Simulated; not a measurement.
# Charge state −1 of Pb_Al in AlGaN2 (P3m1), part 2 of 2

Wanted: the geometry of Pb_Al at charge −1 in AlGaN2 (P3m1), and the states that it brings. We take a cell of 72 host atoms with 1 Al taken out and 1 Pb put in.

Plane-wave PAW DFT, PBEsol and r2SCAN; relaxation and single points of a defect supercell at fixed charge in a uniform background.

So far: The structure; Relaxing the atoms, PBEsol.

### 3. Levels and charges at this geometry

Level of this step: plane-wave PAW DFT, PBEsol; single point of a charged defect supercell on the structure relaxed with PBEsol.

The relaxed structure is kept and the sampling changed to a 2×2×2 shifted mesh. This run also reports how far each state near the gap is spread.

The sampling is now a 2×2×2 shifted mesh.

Input file qm1.point/input.yaml:

```yaml
crystal:
  checkpoint: "../qm1.relax.run"
  host: checkpoint
total_charge: -1
basis:
  ecutwfc: 420
  xc_grid: 2
hamiltonian:
  xc: pbesol
kpoints:
  mp_grid: { grid: [2, 2, 2], shift: [0.5, 0.5, 0.5] }
scf:
  occupations: { method: fermi_dirac, width: 0.01 }
  max_iter: 60
output:
  forces: true
  eigenvalues: true
  charged_corrections:
    epsilon: [5.11, 5.11, 5.28]
    static_epsilon: [9.11, 9.11, 10.27]
    defect_position: [0.666667, 0.666667, 0.499765]
  eigenstates: { localisation: true }
  populations: true
  band_densities: [{ bands: [v1, v1] }, { bands: [c1, c1] }]
  write_density: true
  write_potential: true
  volumetric_format: npy
checkpoint:
  read: "../qm1.relax.run"
  write: "../qm1.point.run"
  compress: false
  write_wavefunctions: false
  write_every: 100000
```

The run is started by

```bash
$ dft run input.yaml --threads 4 --pin off --max-ram 7536MiB --backend cpu --events-out ev --progress --plain --runs-dir out
```

Numbers of over 12 decimals in the logs are rounded to 6 here.

Log:

```text
[...]
crystal.checkpoint: the structure is that of <dir>, a `relax` run, at its step 11: its result, under pbesol at a charge of -1 e; 72 atoms read, 0 with a starting moment; crystal.structure_sha256 for this input is
[...]
Crystal: 72 atoms, lattice volume = 786.622 Å³
Basis set: ecut = 420 eV, 15335 PW (Γ), exchange–correlation on 128×128×144 points (8 copies of the dense FFT grid, shifted against one another)
Bands: 312, of which v1, the nominal top of the filled ones, is band 240 counted from 1 (239 counted from 0)
Symmetry: 1 space group operations
[...]
k-points: 4 of 8 (time reversal used)
[...]
iter 1 solved again at ethr=6.15e-6 eV; its pass at ethr=3.10e-3 eV (dr2=2.95e-2 eV) is discarded
[...]
SCF iter   7: F=-101731.141519 eV  HF=-101731.141519 eV  |F-HF|=1.21e-9  |Δ(HF+E_count)|=   3.76e-8  Δρ=1.05e-6  dr2=9.88e-9  ethr=2.08e-11  ⟨swp⟩=12.0  Hψ=8724  notcnv=0
SCF 1 converged in 7 iterations: F = -101731.141519 eV  dr2 = 9.88e-9
[...]
SCF converged after 7 iterations
Free energy (F): -101731.141519 eV
[...]
Internal energy: -101731.141519 eV  (E = F + TS)
E sigma→0 (E₀):  -101731.141519 eV
Fermi energy:    11.366191 eV
[...]
--- Forces (eV/Å), atoms counted from 1 ---
  atom   1  Al     0.04789313    -0.01766690     0.02504605
  atom   2  Ga     0.02657309    -0.01455831    -0.00967427
  [... 14 atoms left out ...]
  atom  17  Al     0.02591528    -0.00743380     0.01067008
  [... 15 atoms left out ...]
  atom  33  Al     0.03796253    -0.03034957     0.02699829
  [... 5 atoms left out ...]
  atom  39  N     -0.00625547     0.04249124    -0.01961028
  [... 1 atom left out ...]
  atom  41  Al     0.01020468    -0.00823832     0.01295758
  [... 5 atoms left out ...]
  atom  47  N     -0.05503827     0.04115366    -0.04650858
  [... 1 atom left out ...]
  atom  49  Al     0.01093734    -0.00596141     0.01427780
  [... 15 atoms left out ...]
  atom  65  Pb     0.01587241    -0.01647374     0.01143029
  [... 2 atoms left out ...]
  atom  68  N      0.01876325    -0.01959378    -0.10508815
  [... 2 atoms left out ...]
  atom  71  N     -0.05048921    -0.01861597    -0.01891202
  [... 1 atom left out ...]
  max |Σ_I F_I| component: 6.16e-5 eV/Å
[...]
F Makov-Payne    = n/a  (the rows are of the electrons' constant alone; dft place-levels tells what screens the charge)
[...]
--- Band table (eV) ---
[...]
[... further k-points left out ...]
--- Löwdin populations: 72 sites ---
  site symbol       q [e]
     0     Al      1.9319
     1     Ga     12.2804
  [... 14 atoms left out ...]
    16     Al      1.9320
  [... 15 atoms left out ...]
    32     Al      1.9318
  [... 5 atoms left out ...]
    38      N      5.9115
  [... 1 atom left out ...]
    40     Al      1.9314
  [... 5 atoms left out ...]
    46      N      5.9110
  [... 1 atom left out ...]
    48     Al      1.9316
  [... 15 atoms left out ...]
    64     Pb     13.1615
  [... 2 atoms left out ...]
    67      N      5.8094
  [... 2 atoms left out ...]
    70      N      5.9117
  [... 1 atom left out ...]
  spilling = 0.003981 (of n_electrons = 480.000000)
--- Band densities, each state counted as filled ---
  window                                       electrons  max residual (eV)  cut levels
  bands: [v1, v1]                               2.000000             3.5e-9           0
  bands: [c1, c1]                               2.000000             1.4e-4           0
```

It took 83 s on 4 threads of Arm Neoverse V2, shared host; peak memory 4.4 GiB.

Under PBEsol at a 2×2×2 shifted mesh the largest force component on this structure is 0.11 eV/Å, so it isn't at rest in these settings.

From eigenstates.tsv, first k-point; energies on the run's zero. The participation number counts the atoms that a state is spread over, of 72; bands count from 0.

| spin | band | energy (eV) | occupation | participation | largest share on | share |
| --- | --- | --- | --- | --- | --- | --- |
| both | 234 | 8.265 | 2.00 | 28.2 | N72 | 0.12 |
| both | 235 | 8.342 | 2.00 | 23.7 | N35 | 0.12 |
| both | 236 | 8.364 | 2.00 | 27.2 | N68 | 0.11 |
| both | 237 | 8.548 | 2.00 | 21.6 | N68 | 0.13 |
| both | 238 | 8.573 | 2.00 | 22.6 | N43 | 0.13 |
| both | 239 | 10.405 | 2.00 | 7.9 | Pb65 | 0.20 |
| both | 240 | 12.662 | 0.00 | 34.4 | Pb65 | 0.10 |
| both | 241 | 12.998 | 0.00 | 22.3 | Pb65 | 0.15 |
| both | 242 | 13.119 | 0.00 | 54.1 | Pb65 | 0.06 |
| both | 243 | 13.443 | 0.00 | 64.0 | N60 | 0.03 |
| both | 244 | 13.564 | 0.00 | 63.2 | N52 | 0.03 |

Under PBEsol at the first k-point of a 2×2×2 shifted mesh, the highest filled state is spread over 8 of 72 atoms, and the lowest empty one, 2.26 eV above it, is spread over 34 of 72 atoms.

Valence electrons by atom (Löwdin), nearest atoms first, with the excess over far atoms of the same element, which can also hold differences between inequivalent host sites (the log counts sites from 0):

| atom | distance from the centre (Å) | electrons | excess |
| --- | --- | --- | --- |
| Pb65 | 0.22 | 13.161 | - |
| N47 | 2.18 | 5.911 | 0.021 |
| N39 | 2.20 | 5.912 | 0.022 |
| N71 | 2.20 | 5.912 | 0.022 |
| N68 | 2.83 | 5.809 | -0.080 |
| Al49 | 3.16 | 1.932 | 0.016 |
| Al41 | 3.16 | 1.931 | 0.016 |
| Al1 | 3.17 | 1.932 | 0.016 |

Smooth density of the highest filled band in the ac plane at fractional y = 0.667, through the centre, with atoms of Al and N and Pb within 0.45 Å of it.

Ten even steps from '0' (-0.12 Å⁻³) to '9' (0.61 Å⁻³), each cell a mean:
```
11111111111111111111111111
11111111111111111111111111
11111111111111111111111111
11111111111111111111111111
11111111111111111111111111
11111111111111111111111111
11111111111111111111111111
11111111111111111111111111
11111111111111111111111111
11111111111111111111111111
11111111111111111211111111
11111111111111111112111111
11111111111111221002211111
11111111111111222122211111
11111111111111122222211111
11111111111111111111111111
11111111111111112321111111
11111111111111124962111111
11111111111111112631111111
11111111111111114742111111
11111111111111123332111111
11111111111111112221111111
11111111111111111111111111
11111111111111111111111111
```
Columns run along a (9.4 Å), rows up along c (10.2 Å). Atoms in or near the plane, at fractional coordinates: Al at (0.00, 0.50), N at (0.00, 0.31), Al at (0.00, 0.00), N at (0.00, 0.81), Al at (0.33, 0.50), N at (0.33, 0.31), Al at (0.33, 0.00), N at (0.33, 0.81), Pb at (0.67, 0.48), N at (0.67, 0.22), Al at (0.67, 0.02), N at (0.67, 0.82).

Smooth density of the lowest empty band in the ac plane at fractional y = 0.667, through the centre, with atoms of Al and N and Pb within 0.45 Å of it.

Values in units of 1e-2 Å⁻³, 13 rows by 16 columns, each cell a mean:
```
0.1 0.2 0.2 0.2 0.1 0.0 0.0 0.1 0.1 0.1 0.0 0.0 0.1 0.1 0.1 0.0
0.5 0.1 0.1 0.1 0.2 0.5 0.1 0.1 0.1 0.1 0.5 0.4 0.1 0.1 0.1 0.3
2.4 0.3 0.1 0.1 0.9 1.9 0.4 0.1 0.2 0.3 2.0 1.3 0.1 0.2 0.1 1.1
0.3 0.1 0.2 0.1 0.1 0.2 0.1 0.2 0.2 0.1 0.1 0.1 0.1 0.3 0.1 0.1
0.1 0.1 0.1 0.1 0.1 0.1 0.1 0.1 0.1 0.1 0.0 0.1 0.1 0.1 0.1 0.1
0.1 0.0 0.0 0.0 0.0 0.1 0.1 0.1 0.1 0.2 0.1 0.2 0.1 0.1 0.1 0.1
0.0 0.1 0.1 0.1 0.1 0.0 0.2 0.5 0.7 0.6 1.2 0.9 0.5 0.2 0.2 0.1
0.1 0.1 0.2 0.2 0.1 0.2 0.3 0.7 1.0 0.6 0.6 0.4 0.7 0.6 0.3 0.1
2.3 0.3 0.3 0.2 0.8 2.6 0.5 0.3 0.5 0.3 0.2 0.2 0.3 0.4 0.1 1.0
2.0 0.2 0.6 0.5 0.5 2.2 0.4 0.2 0.2 0.3 1.3 1.1 0.1 0.3 0.1 1.2
0.1 0.2 0.5 0.4 0.2 0.1 0.1 0.2 0.2 0.5 1.2 1.2 0.2 0.2 0.2 0.1
0.1 0.0 0.0 0.0 0.1 0.1 0.1 0.0 0.0 0.1 0.0 0.1 0.0 0.0 0.0 0.1
0.0 0.0 0.0 0.0 0.0 0.0 0.0 0.0 0.0 0.0 0.0 0.0 0.0 0.0 0.0 0.0
```
Columns run along a (9.4 Å), rows up along c (10.2 Å). Atoms in or near the plane, at fractional coordinates: Al at (0.00, 0.50), N at (0.00, 0.31), Al at (0.00, 0.00), N at (0.00, 0.81), Al at (0.33, 0.50), N at (0.33, 0.31), Al at (0.33, 0.00), N at (0.33, 0.81), Pb at (0.67, 0.48), N at (0.67, 0.22), Al at (0.67, 0.02), N at (0.67, 0.82).

Electrostatic potential energy in the ac plane at fractional y = 0.667, through the centre, with atoms of Al and N and Pb within 0.45 Å of it. With pseudopotentials it is smooth inside the atoms' cores, unlike the true potential.

Values in eV, 13 rows by 16 columns, each cell a mean:
```
 -2  -1  10   8  -3  -2  -3   9  12   4  -2  -1   8  12   6  -4
-12   8  12  11   1 -15   4  11  12   8 -16  -7  11  11  11  -4
-35   1   5   7 -13 -37  -7   6   4   3 -31 -21   7   3   7 -23
  7   9   2   4   9   7  10   5   4  10  10  10   8   3   8   9
 10  11  10  11  11  10  11  12  11  12  11  11  12  11  12  11
 -3   3  10   9  -1  -3   0  10  11   2 -14 -11   7  12   8  -2
  2  -3  10   7  -5   3  -5   7   9 -21 -20 -26  -9  10   3  -3
 -2   7  11  11   3  -3   4  11  10  -6 -22 -21   2  11   9   1
-32   4   9  10  -8 -35  -9  11  10  11   9   9  11  10  10 -23
-13   6   1   3   2 -16   1   4   4   5 -24 -15   8   3   6  -7
 12  10   7   8  11  12  11   7   7   6 -23 -14   9   6   8  11
  4   9  11  11   7   4   8  11  11   7   0   1   9  12  11   6
 -1  -2   9   7  -4   0  -4   9  10  -3   2  -2   3  11   5  -4
```
Columns run along a (9.4 Å; values clipped at the 3rd and 97th percentile), rows up along c (10.2 Å). Atoms in or near the plane, at fractional coordinates: Al at (0.00, 0.50), N at (0.00, 0.31), Al at (0.00, 0.00), N at (0.00, 0.81), Al at (0.33, 0.50), N at (0.33, 0.31), Al at (0.33, 0.00), N at (0.33, 0.81), Pb at (0.67, 0.48), N at (0.67, 0.22), Al at (0.67, 0.02), N at (0.67, 0.82).

### 4. Single point on the relaxed structure, r2SCAN

r2SCAN on the same structure is run to see how far the result rests on the functional, though not on the errors that semilocal functionals share; the sampling changes too, to one point at (¼, ¼, ¼), so differences hold both changes.

The sampling is now one point at (¼, ¼, ¼).

Input file qm1.r2scan/input.yaml:

```yaml
crystal:
  checkpoint: "../qm1.relax.run"
  host: checkpoint
total_charge: -1
basis:
  ecutwfc: 500
  xc_grid: 2
hamiltonian:
  xc: r2scan
kpoints:
  mp_grid: { grid: [1, 1, 1], shift: [0.25, 0.25, 0.25] }
scf:
  occupations: { method: fermi_dirac, width: 0.01 }
  max_iter: 60
output:
  forces: true
  eigenvalues: true
  charged_corrections:
    epsilon: [5.11, 5.11, 5.28]
    static_epsilon: [9.11, 9.11, 10.27]
    defect_position: [0.666667, 0.666667, 0.499765]
checkpoint:
  write: "../qm1.r2scan.run"
  compress: false
  write_wavefunctions: false
  write_every: 100000
```

Log:

```text
[...]
Crystal: 72 atoms, lattice volume = 786.622 Å³
Basis set: ecut = 500 eV, 20017 PW (Γ), exchange–correlation on 144×144×150 points (8 copies of the dense FFT grid, shifted against one another)
Bands: 312, of which v1, the nominal top of the filled ones, is band 240 counted from 1 (239 counted from 0)
Symmetry: 1 space group operations
[...]
k-points: 1
[...]
SCF iter   1: F=—  HF=-103249.042168 eV  |F-HF|=—  |Δ(HF+E_count)|=         —  Δρ=7.69e-3  dr2=4.62e-1  dr2_τ=4.47e0  ethr=1.77e-3  ⟨swp⟩=6.0  Hψ=1347  notcnv=0  defer=39
[...]
SCF iter   3: F=—  HF=-103250.979608 eV  |F-HF|=—  |Δ(HF+E_count)|=   7.23e-3  Δρ=2.61e-3  dr2=2.77e-2  dr2_τ=3.49e-3  ethr=4.24e-5  ⟨swp⟩=3.0  Hψ=460  notcnv=0  defer=30
[...]
E sigma→0 (E₀):  -103250.978258 eV
Fermi energy:    11.742975 eV
[...]
--- Forces (eV/Å), atoms counted from 1 ---
  atom   1  Al     0.06322200    -0.01027990     0.02830823
  atom   2  Ga     0.00451855    -0.00266466     0.01714606
  [... 14 atoms left out ...]
  atom  17  Al     0.02460782     0.05795493     0.02678223
  [... 15 atoms left out ...]
  atom  33  Al     0.03704528    -0.05017804     0.02850012
  [... 5 atoms left out ...]
  atom  39  N      0.00452561    -0.05406288    -0.06749102
  [... 1 atom left out ...]
  atom  41  Al    -0.02321500     0.05597313     0.02749368
  [... 5 atoms left out ...]
  atom  47  N     -0.06402655     0.03856495    -0.07104741
  [... 1 atom left out ...]
  atom  49  Al    -0.05910753    -0.00916754     0.02727284
  [... 15 atoms left out ...]
  atom  65  Pb     0.00050617    -0.00173174     0.09033416
  [... 2 atoms left out ...]
  atom  68  N      0.00497737    -0.00810232    -0.02520641
  [... 2 atoms left out ...]
  atom  71  N      0.04504965     0.02222464    -0.07108984
  [... 1 atom left out ...]
  max |Σ_I F_I| component: 3.00e-2 eV/Å
[...]
--- Band table (eV) ---
[...]
[key lines of the parts left out:]
SCF converged after 9 iterations
Free energy (F): -103250.978258 eV
```

The job ended after 29 s (4 threads; peak memory 2.1 GiB).

Under r2SCAN at one point at (¼, ¼, ¼) the largest force component on this structure is 0.10 eV/Å. Filled and empty levels lie 2.66 eV apart, against 2.25 eV under PBEsol at the same k-points.

From the caveats of place-levels on the PBEsol run of this state at a 2×2×2 shifted mesh, each cut to its opening words:

- charge −1: it parts from the run at its places by a charge that spreads by about 1.9 Å along one vector (1.8 Å or more is wide), by its potential at epsilon [5.11, 5.11, [...]

### 5. Summary of results

| Property | Result |
| --- | --- |
| charge | −1 |
| total moment | none, the run has no spin polarisation |
| energy gained in the first finished relaxation of this state as set up | 7.71 eV, from the randomly displaced start |
| largest displacement from the ideal sites (PBEsol) | 0.93 Å |
| neighbours of Pb65 (PBEsol) | N 2.27, N 2.28, N 2.28, N 2.62, Ga 3.10, Ga 3.10, Ga 3.10 Å |
| move of Pb65 off its site | 0.21 Å |
| highest filled state at the first k-point | spread over 8 of 72 atoms |
| lowest empty state at the first k-point | 2.26 eV above it, spread over 34 of 72 atoms |

What this shows: At charge −1 the cell relaxes by 7.71 eV from its start (a figure that depends in part on that start) in its first finished relaxation; after the last one (PBEsol) atoms stand up to 0.93 Å from the ideal sites; at the first k-point the highest filled state is spread over 8 of 72 atoms and the lowest empty one lies 2.26 eV above it. place-levels (PBEsol) holds charge −1 at 0 μB, and puts (0/−1) at 2.26 eV above the valence top, with a gap of 2.82 eV. The energy fell by 7.707 eV from the randomly displaced start; against the sites as typed, N68 ends farthest off, by 0.93 Å, once the mean shift is taken out. Under PBEsol at a 2×2×2 shifted mesh the largest force component on this structure is 0.11 eV/Å, so it isn't at rest in these settings. Against a neutral run at the same places, place-levels reads the difference in charge as wide (1.86 Å where it is widest against the cell, wide from 1.77 Å); the carrier so read can be that of either run. What this leaves open: PBEsol makes the gap too small and tends to spread out bound carriers; spin–orbit coupling, which can matter with heavy atoms, is left out; force components of up to 0.11 eV/Å remain in a run at the final settings.

[Logs are printed without paths, hosts, clocks, repeated set-up lines and the standing remarks that a program may print on its own settings, such as how far it seeks lower states.]

[Hosts, paths, dates, database ids (printed as entryN), source tags and the programs' standing remarks are cut or masked in the printed files.]

[A defect's name tells the site on which it was built; relaxed atoms can leave that site.]

[For some hosts the program warned that the k-mesh of the response run may be too coarse for force constants and the static dielectric constant; such warnings are not shown here.]
